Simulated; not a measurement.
**How Rb absorbs and reflects light**

Aim: the dielectric function of Rb, and the optical constants that follow from it. The cell comes from an older database entry, whose edges can differ from later determinations, mostly by under a per cent.

Calculated with an electronic-structure code; DFT, r2SCAN, plane-wave PAW, default files, scalar-relativistic, independent-particle optical response without local fields.

The database entry behind the starting cell lists a temperature near 78 K, so it need not match the best structure at ambient conditions.

### Step 1. Starting point

The structure is cubic, space group Im-3m (No. 229). Conventional cell: a = 5.605 Å, b = 5.605 Å, c = 5.605 Å, α = 90.00°, β = 90.00°, γ = 90.00°. Nearest to Rb lie 8 Rb at 4.85 Å.

### Step 2. Ground state and bands

The self-consistent density comes first; it also tells whether there is a gap, which decides the occupations and the need for a Drude term.

This step: DFT, r2SCAN, plane-wave PAW, default files, scalar-relativistic, ground state.

input.yaml reads:

```yaml
crystal:
  lattice:
    - [-2.8025, 2.8025, 2.8025]
    - [2.8025, -2.8025, 2.8025]
    - [2.8025, 2.8025, -2.8025]
  atoms:
    - { symbol: Rb, position: [0.0, 0.0, 0.0] }
kpoints:
  mp_grid: { grid: [6, 6, 6] }
  band_path:
    path:
      - [[0.0, 0.0, 0.0], [0.5, -0.5, 0.5], [0.0, 0.0, 0.5], [0.0, 0.0, 0.0], [0.25, 0.25, 0.25], [0.5, -0.5, 0.5]]
      - [[0.25, 0.25, 0.25], [0.0, 0.0, 0.5]]
    npoints: 8
scf:
  occupations: { method: fermi_dirac, width: 0.05 }
  n_extra_bands: 6
hamiltonian:
  xc: r2scan
  pseudopotentials: { kind: paw }
output:
  forces: true
  stress: true
  populations: true
  write_bands: true
```

The run is started by

```bash
$ dft run input.yaml --threads 4 --pin off --max-ram 8192MiB --backend cpu --events-out ev --progress --plain --runs-dir out
```

Numbers of over 12 decimals in the logs are rounded to 6 here.

Output:

```text
scf.n_extra_bands = 6 over 5 filled bands (N_el = 9.0): the run solves 11 bands
Engine: dft, x86_64-unknown-linux-gnu
Pseudopotentials: kind: paw
Pseudopotential: Rb, paw, valence charge 9, recommended cutoff 500 eV (meta_gga), Rb.paw
Functional definition: r2SCAN
  parameter k0 = 0.174
  parameter k1 = 0.065
  parameter a1 = 4.9479
  exchange = r2scan_x(k0 = k0, k1 = k1, a1 = a1)
  correlation = r2scan_c
Crystal: 1 atoms, lattice volume = 88.043 Å³
Basis set: ecut = 500 eV, 2243 PW (Γ), exchange–correlation on 144×144×144 points (64 copies of the dense FFT grid, shifted against one another)
Bands: 11, of which v1, the nominal top of the filled ones, is band 5 counted from 1 (4 counted from 0)
Symmetry: 48 space group operations
Space group: Im-3m (ITA 229), of the structure as read, at distance tolerance 4.4e-5 Å
k-points: 16 of 216
Non-local potential: Rb, projectors of the file, l = 0: 3, l = 1: 2, l = 2: 2
PAW form: soft (Blöchl's): semilocal exchange-correlation on the pseudo side does not see the compensation charge
PAW frozen core: Rb, regenerated for the run's functional (the file was generated under x = pbe(κ = 0.804, μ = 0.219515), c = pbe(β = 0.066725))
PAW one-centre angular grid: Rb, 302 points (default); XC on 160 Gauss nodes
Initial density: superposition of atomic densities (neutral atoms: chi_scale 0, normalization atom), corrected by the library's trained network
Initial wavefunctions: pseudopotential atomic-orbital guess
Functional: x = r2scan, c = r2scan; τ floored in thin density (d = 2e-4 eV/Å³)
SCF iter   1: F=—  HF=-3277.976843 eV  |F-HF|=—  |Δ(HF+E_count)|=         —  Δρ=2.35e-3  dr2=1.64e-3  dr2_τ=6.09e-4  ethr=1.77e-3  ⟨swp⟩=7.6  Hψ=1401  notcnv=0
preconditioner: auto → none  [insulator: Δε(μ)=0.254 eV  Ē_g=5.018 eV  σ=0.050 eV  W_gap=0.55  n_scr=12 (ndim 8)  ℏωp=4.0 eV  f_vac=0.000  D(μ)=2.21/eV (n_scr^D=12)  ε∞_Penn≈1.6]
SCF iter   2: F=—  HF=-3277.980705 eV  |F-HF|=—  |Δ(HF+E_count)|=   3.86e-3  Δρ=1.39e-3  dr2=5.29e-4  dr2_τ=6.98e-5  ethr=1.82e-5  ⟨swp⟩=2.0  Hψ=462  notcnv=0  defer=18
SCF iter   3: F=—  HF=-3277.982078 eV  |F-HF|=—  |Δ(HF+E_count)|=   1.37e-3  Δρ=9.34e-5  dr2=5.50e-6  dr2_τ=4.75e-6  ethr=5.88e-6  ⟨swp⟩=2.0  Hψ=300  notcnv=0  defer=18
SCF iter   4: F=—  HF=-3277.982071 eV  |F-HF|=—  |Δ(HF+E_count)|=   6.64e-6  Δρ=3.59e-5  dr2=4.33e-7  dr2_τ=7.43e-8  ethr=6.11e-8  ⟨swp⟩=2.3  Hψ=219  notcnv=0  defer=18
SCF iter   5: F=—  HF=-3277.982071 eV  |F-HF|=—  |Δ(HF+E_count)|=   1.29e-7  Δρ=2.22e-5  dr2=1.32e-7  dr2_τ=1.15e-7  ethr=4.81e-9  ⟨swp⟩=2.0  Hψ=215  notcnv=0  defer=18
SCF iter   6: F=-3277.982071 eV  HF=-3277.982071 eV  |F-HF|=1.07e-9  |Δ(HF+E_count)|=   2.82e-8  Δρ=6.87e-6  dr2=1.32e-8  dr2_τ=5.59e-10  ethr=1.11e-9  ⟨swp⟩=9.5  Hψ=925  notcnv=0
SCF 1 converged in 6 iterations: F = -3277.982071 eV  dr2 = 1.32e-8
  greatest PAW one-centre occupation: 0.975 electrons in one spin orbital (limit 2), on the Rb atom at site 0 (counted from 0), in its partial waves of l = 0
NSCF: frozen V_eff on 50 k-points
SCF converged after 6 iterations
Free energy (F): -3277.982071 eV
Harris-Foulkes:  -3277.982071 eV  (|F-HF|=1.07e-9)
Internal energy: -3277.966487 eV  (E = F + TS)
E sigma→0 (E₀):  -3277.974279 eV
Entropy (-TS):   -0.015584 eV (-15.584 meV/atom)
Fermi energy:    2.166982 eV
--- Per-component energies (eV) ---
  E_band       = -123.317300
  E_kinetic    = 191.450662
  E_local      = -701.251775  (includes V_loc(G=0)·N_el)
  E_nonlocal   = 172.547867
  E_hartree    = 196.017208
  E_xc         = -123.103334
  E_vxc        = -148.837374  (∫ρ·V_xc dr)
  E_paw        = -2634.827432  (= ΣΔE_a)
  E_vpaw       = -37.526451  (= ΣTr[D̂ρ^β])
  E_aug_tail   = -0.000000  (compensation charges beyond the density's cutoff)
  E_vtau       = 8.266183  (kinetic-family band-sum trace: ∫τ·v_τ [+ j·A + Jᵃ·Aᵃ] dr)
  E_ewald      = -378.652756
  E_core_change = -0.146927  (= ΣΔE_core)
  E_smearing   = -0.015584  (= −TS)
  E_closure    = -0.000000  (closes the sum)
  Σ components = -3277.982071   (vs F -3277.982071, Δ=0.00e0)
--- Forces (eV/Å), atoms counted from 1 ---
  atom   1  Rb    -0.00000000    -0.00000000     0.00000000
  max |Σ_I F_I| component: 1.52e-32 eV/Å
--- Stress (GPa, compression-positive) ---
        0.245002      -0.000000      -0.000000
        0.000000       0.245002       0.000000
       -0.000000       0.000000       0.245002
  P = ⅓ Tr σ = 0.2450 GPa (2.450 kbar)
--- Band table (eV; the first three rows and the last of 16) ---
  k-point 0: bands = [... 1 lower, -11.4220, -11.4220, -11.4220, 0.0050, 6.2852, 6.2852, 6.2852, 7.2810, ... 2 higher]
  k-point 1: bands = [... 1 lower, -11.4500, -11.4308, -11.4221, 0.3575, 5.5638, 5.8338, 6.6119, 6.9908, ... 2 higher]
  k-point 2: bands = [... 1 lower, -11.5046, -11.4484, -11.4223, 1.3244, 4.1199, 5.2433, 7.1702, 7.2326, ... 2 higher]
  k-point 15: bands = [... 1 lower, -11.4981, -11.4981, -11.4981, 3.4266, 3.4266, 5.7579, 5.7579, 5.7579, ... 2 higher]
--- Löwdin populations: 1 site ---
  site symbol       q [e]
     0     Rb      8.9587
  spilling = 0.004588 (of n_electrons = 9.000000)
```

Wall time 2.1 s (4 threads of Intel Xeon at 2.70GHz, shared host); peak memory 0.52 GiB.

Read-outs, printed or worked out from the files:

| Property | Result |
| --- | --- |
| free energy | -3277.9821 eV |
| Fermi energy | 2.167 eV |
| electrons | 9 |
| symmetry operations | 48 |
| pressure | 0.2450 GPa |
| volume | 88.04 Å³ |
| gap on the path | 0 eV |

There are states at the Fermi level within the smearing, so the occupations stay smeared and the carriers get a Drude term. The cell is left with a pressure of 0.2 GPa, as it stands unrelaxed at this level.

Electronic bands along the path, in eV, zero at the Fermi level; # counts the bands kept:

```
    point     #1    #2    #3    #4
        Γ  -2.16  4.12  4.12  4.12
  halfway  -0.69  2.47  3.36  3.36
        H   1.26  1.26  3.59  3.59
  halfway   0.92  0.99  3.01  3.21
        N   0.31  0.72  2.85  4.84
  halfway  -1.39  2.67  3.34  4.84
        Γ  -2.16  4.12  4.12  4.12
  halfway  -1.03  2.57  2.57  4.93
        P   1.33  1.33  1.33  3.27
  halfway   1.10  1.10  1.74  4.68
        H   1.26  1.26  3.59  3.59
jump to P   1.33  1.33  1.33  3.27
  halfway   0.71  0.86  2.17  4.29
        N   0.31  0.72  2.85  4.84
```

The electronic bands as a text plot (rows in eV, shown from -2.2 to 6.0 only):

```
    5.8 |    *   ** ***     ** *             *****    **  *******
    5.5 |  **   *          * **             *     ** *          *
    5.2 |**   **          *    **  ***** ***        *
    4.8 | *  *           *   *** *****  *****       **         **
    4.5 |  **               *     *     *                     *
    4.1 |**     *       *          *****     **   **  **
    3.8 |  **         **   *       *                    **   *
    3.5 |    ************ *      **     *      * *        ***
    3.1 |    *         * ***   ** *      **     *        *
    2.8 |               *   ***  *                      *      **
    2.4 |     **                           *                  *
    2.1 |       *               *           *         **     *
    1.8 |                      *             **      *      *
    1.4 |        *******                       ******     **
    1.1 |          *  ****    *                  ********* ***
    0.7 |        **       ****                 *             ****
    0.4 |                  ***                                ***
    0.1 |       *             *              **
   -0.3 |                                   *
   -0.6 |     **               *
   -1.0 |                       *          *
   -1.3 |    *                   *
   -1.7 |  **                     *      **
   -2.0 |**                        ******
         Γ           H       N        Γ         P        H|P    N
```

### Step 3. Spectrum

The spectrum is a sum over vertical transitions between filled and empty bands at the fixed density, so many empty bands are needed.

This step: DFT, r2SCAN, plane-wave PAW, default files, scalar-relativistic, independent-particle optical response without local fields.

input.yaml, the sections that differ from step 2:

```yaml
kpoints:
  mp_grid: { grid: [8, 8, 8] }
scf:
  occupations: { method: fermi_dirac, width: 0.05 }
output:
  optics:
    e_range: [0, 14]
    de: 0.05
    sigma: 0.1
    drude_damping: 0.05
    nscf_kmesh: { grid: [10, 10, 10] }
    bands: { spectra_wanted_up_to: 14 }
# crystal, hamiltonian: as in step 2
```

Output:

```text
[...]
Crystal: 1 atoms, lattice volume = 88.043 Å³
Basis set: ecut = 500 eV, 2243 PW (Γ), exchange–correlation on 144×144×144 points (64 copies of the dense FFT grid, shifted against one another)
Bands: 9, of which v1, the nominal top of the filled ones, is band 5 counted from 1 (4 counted from 0)
Symmetry: 48 space group operations
[...]
k-points: 29 of 512
[...]
SCF iter   1: F=—  HF=-3277.985770 eV  |F-HF|=—  |Δ(HF+E_count)|=         —  Δρ=2.34e-3  dr2=1.70e-3  dr2_τ=5.83e-4  ethr=1.77e-3  ⟨swp⟩=7.0  Hψ=2207  notcnv=0
[...]
SCF iter   8: F=-3277.991140 eV  HF=-3277.991140 eV  |F-HF|=4.55e-13  |Δ(HF+E_count)|=  3.09e-11  Δρ=1.13e-8  dr2=4.51e-14  dr2_τ=3.26e-14  ethr=1.00e-12  ⟨swp⟩=3.1  Hψ=596  notcnv=0
SCF 1 converged in 8 iterations: F = -3277.991140 eV  dr2 = 4.51e-14
[...]
NSCF: frozen V_eff on 47 k-points
output.optics: what the bands over the 33 summed would add to eps1, eps2 and the energy-loss function is held between a lower and an upper bound (5 Lanczos steps). eps1, eps2 and their loss function (loss_summed_bands) are given on every row as the summed bands alone make them. Along an axis, on a row where the two bounds hold the loss function to about 1 % of the greater of itself and 0.5 % of |1/eps|, its cell (loss_completed) is given, with the completed eps1 and eps2 that it is formed of (a cell that is left empty reads nan in the table and null in the record). The two bounds hold it so along every axis on all 280 rows up to 14.000 eV. [rest of the remark cut]
SCF converged after 8 iterations
Free energy (F): -3277.991140 eV
[...]
Internal energy: -3277.981093 eV  (E = F + TS)
E sigma→0 (E₀):  -3277.986117 eV
Entropy (-TS):   -0.010046 eV (-10.046 meV/atom)
Fermi energy:    2.174685 eV
[...]
--- Band table (eV; the first three rows and the last of 29) ---
[...]
```

It took 14 s on 4 threads; peak memory 1 GiB.

Numbers from this step:

| Item | Value |
| --- | --- |
| centre of weight of the strongest loss peak in the window | 3.414 eV |
| Drude plasma energy, first axis | 3.915 eV |
| bands summed | 33 |
| spectra valid up to | 22.82 eV |
| program's estimate of the k-sum error in Im epsilon | 0.57 % |
| electrons in the f-sum | 8.670 |

Table of Im ε, any direction by photon energy; read off at these points:

photon energy (eV), Im ε, any direction and a bar:
```
      0.5        6.1 ##############################
      1.0        1.0 #####
      1.5        0.7 ###
      2.0        0.4 ##
      2.5        0.2 #
      3.0        0.2 #
      3.5        0.1 #
      4.0        0.1 
      4.5        0.1 #
      5.0        0.2 #
      5.5        0.2 #
      6.0        0.2 #
      6.5        0.1 
      7.0        0.3 #
      7.5        0.1 #
      8.0        0.1 #
      8.5        0.1 
      9.0        0.0 
      9.5        0.0 
     10.0        0.0 
     10.5        0.0 
     11.0        0.0 
     11.5        0.0 
     12.0        0.0 
     12.5        0.0 
     13.0        0.0 
     13.5        0.0 
     14.0        0.3 ##
```

The Re ε, any direction by photon energy:

```
photon energy (eV)  Re ε, any direction
               0.5                -59.0
               1.0                -13.5
               1.5                -5.24
               2.0                -2.52
               2.5                -1.17
               3.0               -0.400
               3.5               0.0749
               4.0                0.399
               4.5                0.656
               5.0                0.779
               5.5                0.870
               6.0                0.935
               6.5                0.940
               7.0                 1.07
               7.5                0.971
               8.0                 1.01
               8.5                 1.04
               9.0                 1.09
               9.5                 1.14
              10.0                 1.19
              10.5                 1.23
              11.0                 1.29
              11.5                 1.33
              12.0                 1.38
              12.5                 1.45
              13.0                 1.54
              13.5                 1.75
              14.0                 1.67
```

Refractive index n and extinction k against photon energy:

```
photon energy (eV)      n        k
               0.5  0.397     7.69
               1.0  0.130     3.68
               1.5  0.142     2.29
               2.0  0.136     1.59
               2.5  0.113     1.09
               3.0  0.125    0.645
               3.5  0.329    0.183
               4.0  0.636   0.0709
               4.5  0.813   0.0682
               5.0  0.888   0.0950
               5.5  0.937   0.0889
               6.0  0.973    0.108
               6.5  0.971   0.0526
               7.0   1.04    0.129
               7.5  0.988   0.0739
               8.0   1.01   0.0668
               8.5   1.02   0.0411
               9.0   1.04   0.0235
               9.5   1.07   0.0138
              10.0   1.09   0.0113
              10.5   1.11  0.00588
              11.0   1.13  0.00652
              11.5   1.15  0.00474
              12.0   1.18  0.00268
              12.5   1.20  0.00189
              13.0   1.24  0.00126
              13.5   1.32   0.0182
              14.0   1.30    0.125
```

Reflectivity at normal incidence, any direction against photon energy; read off at these points:

photon energy (eV), reflectivity at normal incidence, any direction (%) and a bar:
```
    0.500       97.4 ##############################
    0.750       97.2 ##############################
    1.000       96.5 ##############################
    1.250       94.4 #############################
    1.500       91.4 ############################
    1.750       88.0 ###########################
    2.000       85.8 ##########################
    2.250       83.9 ##########################
    2.500       81.3 #########################
    2.750       77.3 ########################
    3.000       70.2 ######################
    3.250       55.9 #################
    3.500       26.9 ########
    3.750       11.1 ###
    4.000        5.1 ##
    4.250        2.4 #
    4.500        1.2 
    4.750        0.8 
    5.000        0.6 
    5.250        0.5 
    5.500        0.3 
    5.750        0.3 
    6.000        0.3 
    6.200        0.5 
    6.250        0.4 
    6.500        0.1 
    6.750        0.1 
    7.000        0.4 
    7.100        0.5 
    7.250        0.4 
    7.500        0.1 
    7.750        0.1 
    8.000        0.1 
    8.250        0.1 
    8.500        0.1 
    8.750        0.0 
    9.000        0.1 
    9.250        0.1 
    9.500        0.1 
    9.750        0.2 
   10.000        0.2 
   10.250        0.2 
   10.500        0.3 
   10.750        0.3 
   11.000        0.4 
   11.250        0.4 
   11.500        0.5 
   11.750        0.6 
   12.000        0.6 
   12.250        0.7 
   12.500        0.8 
   12.750        1.0 
   13.000        1.2 
   13.250        1.4 
   13.500        1.9 #
   13.700        2.2 #
   13.750        2.2 #
   14.000        2.0 #
```

The loss function −Im 1/ε at q → 0, any direction has structure finer than the step of the table below, so its rows give means over 0.5 eV, whole bins alone (the curve runs from 0.3 to 14 eV). Peaks (eV: height): 3.40: 7.90.

The loss function −Im 1/ε at q → 0, any direction by energy loss; means over each step:

```
energy loss (eV)  loss function −Im 1/ε at q → 0, any direction
             1.0                                        0.00588
             1.5                                         0.0246
             2.0                                         0.0685
             2.5                                          0.188
             3.0                                           1.21
             3.5                                           4.79
             4.0                                          0.644
             4.5                                          0.261
             5.0                                          0.260
             5.5                                          0.217
             6.0                                          0.237
             6.5                                          0.134
             7.0                                          0.202
             7.5                                          0.165
             8.0                                          0.125
             8.5                                         0.0781
             9.0                                         0.0419
             9.5                                         0.0232
            10.0                                         0.0175
            10.5                                        0.00936
            11.0                                        0.00872
            11.5                                        0.00657
            12.0                                        0.00338
            12.5                                        0.00217
            13.0                                        0.00138
            13.5                                         0.0255
```

From ε follow the optical constants at some laser and lamp lines:

```
wavelength (nm)     n      k  R (%)     1/α
           1550  0.17  4.705   97.2   26 nm
           1064  0.13  3.088   95.2   27 nm
            633  0.14  1.639   86.1   31 nm
            532  0.12  1.247   83.2   34 nm
            405  0.13  0.589   67.6   55 nm
            308  0.65  0.069    4.8  355 nm
            193  0.96  0.060    0.1  255 nm
```

In reflection the computed colour is near white: x = 0.321, y = 0.339, luminous reflectivity 84 %.

### Step 4. What came out

```
gap on the path                                                       : 0 eV
Drude plasma energy, first axis                                       : 3.92 eV
centre of weight of the strongest loss peak in the window, first axis : 3.41 eV
```

In words: At this level (r2SCAN, independent particles) Rb is a metal with a Drude plasma energy of 3.9 eV; it reflects 84 % at 550 nm. Along x the bare Drude plasma energy is 3.9 eV; Re ε first rises through zero at 3.40 eV. The strongest loss structure up to 14 eV has its centre of weight at 3.4 eV; a free-electron gas of the 8.7 electrons in the f-sum would put its plasmon at 11.7 eV. In reflection the computed colour is near white: x = 0.321, y = 0.339, luminous reflectivity 84 %. In the base run ε includes the program's bounded estimate of what the bands above those summed add. The carriers' damping of 0.05 eV is typed, not computed; at 0.8 eV the carriers give 95 % of Im ε along the first axis; the rest comes from the sum over bands, which at low energy also holds close bands and the noise of the mesh. The Fermi-Dirac width of 0.05 eV acts as an electron temperature of 580 K in the carriers' term.

[Logs are printed without paths, hosts, clocks, repeated set-up lines and the standing remarks that a program may print on its own settings, such as how far it seeks lower states.]

[Hosts, paths, dates, database ids (printed as entryN), source tags and the programs' standing remarks are cut or masked in the printed files.]
